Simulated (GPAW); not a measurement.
Entries from a set of simulations; values are calculated unless marked as measured.

```
How KTaO3 absorbs and reflects light
1.0
     3.98830    0.00000    0.00000
     0.00000    3.98830    0.00000
     0.00000    0.00000    3.98830
Ta K O
1 1 3
Direct
  0.00000 0.00000 0.00000
  0.50000 0.50000 0.50000
  0.00000 0.00000 0.50000
  0.00000 0.50000 0.00000
  0.50000 0.00000 0.00000
# method: DFT, PBE, plane-wave PAW (GPAW data sets), scalar-relativistic, RPA, optical limit (and 1 further level or step)
# program: GPAW 26.7.0
# settings of one run: response mesh 8×8×8, line width 0.12 eV, local field cutoff 70 eV, cutoff 550 eV, RPA kernel
# cost: 2 runs, 2 min in all on 1 thread of Arm Neoverse V1, shared host (the runs of this entry)
# notes: In this version of GPAW the matrix elements of the optical limit are incomplete, which can lower ε − 1 by up to a tenth where first-row anions or d states rule, and shift it by more in d metals. Excitons and phonon-assisted transitions are missing; PBE gaps are as a rule too small, which pulls the onset down and ε∞ up. Distinct maxima of Im ε, read by a parabola through the highest points, lie at 3.95 eV (6.1), 5.11 eV (6.7), 5.98 eV (6.0) and 10.40 eV (5.5). Spin-orbit coupling is left out although heavy atoms are present.
# electronic dielectric constant ε∞, mean over x, y and z (by symmetry where fewer were run) (RPA): 4.72
# main peak of Im epsilon, first axis: 5.11 eV
```

```
AlP: optical spectrum from first principles
1.0
     0.00000    2.72550    2.72550
     2.72550    0.00000    2.72550
     2.72550    2.72550    0.00000
P Al
1 1
Direct
  0.75000 0.75000 0.75000
  0.00000 0.00000 0.00000
# method: DFT, PBE, plane-wave PAW (GPAW data sets), scalar-relativistic, RPA, optical limit (and 1 further level or step)
# program: GPAW 26.7.0
# settings of one run: response mesh 13×13×13, line width 0.12 eV, local field cutoff 70 eV, cutoff 550 eV, RPA kernel
# cost: 2 runs, 75 s in all on 1 thread of Arm Neoverse V1, shared host (the runs of this entry)
# notes: The database entry behind the starting cell differs from later determinations by our own check (0.1 to 0.3 % short, probably kX units). Excitons and phonon-assisted transitions are missing; PBE gaps are as a rule too small, which pulls the onset down and ε∞ up.
# electronic dielectric constant ε∞, mean over x, y and z (by symmetry where fewer were run) (RPA): 7.46
# main peak of Im epsilon, first axis: 4.63 eV
```

[Machine, clock and banner lines and Python warnings are left out of the logs.]

[Logs are printed without paths, hosts, clocks, repeated set-up lines and the standing remarks that a program may print on its own settings, such as how far it seeks lower states.]

[Hosts, paths, dates, database ids (printed as entryN), source tags and the programs' standing remarks are cut or masked in the printed files.]
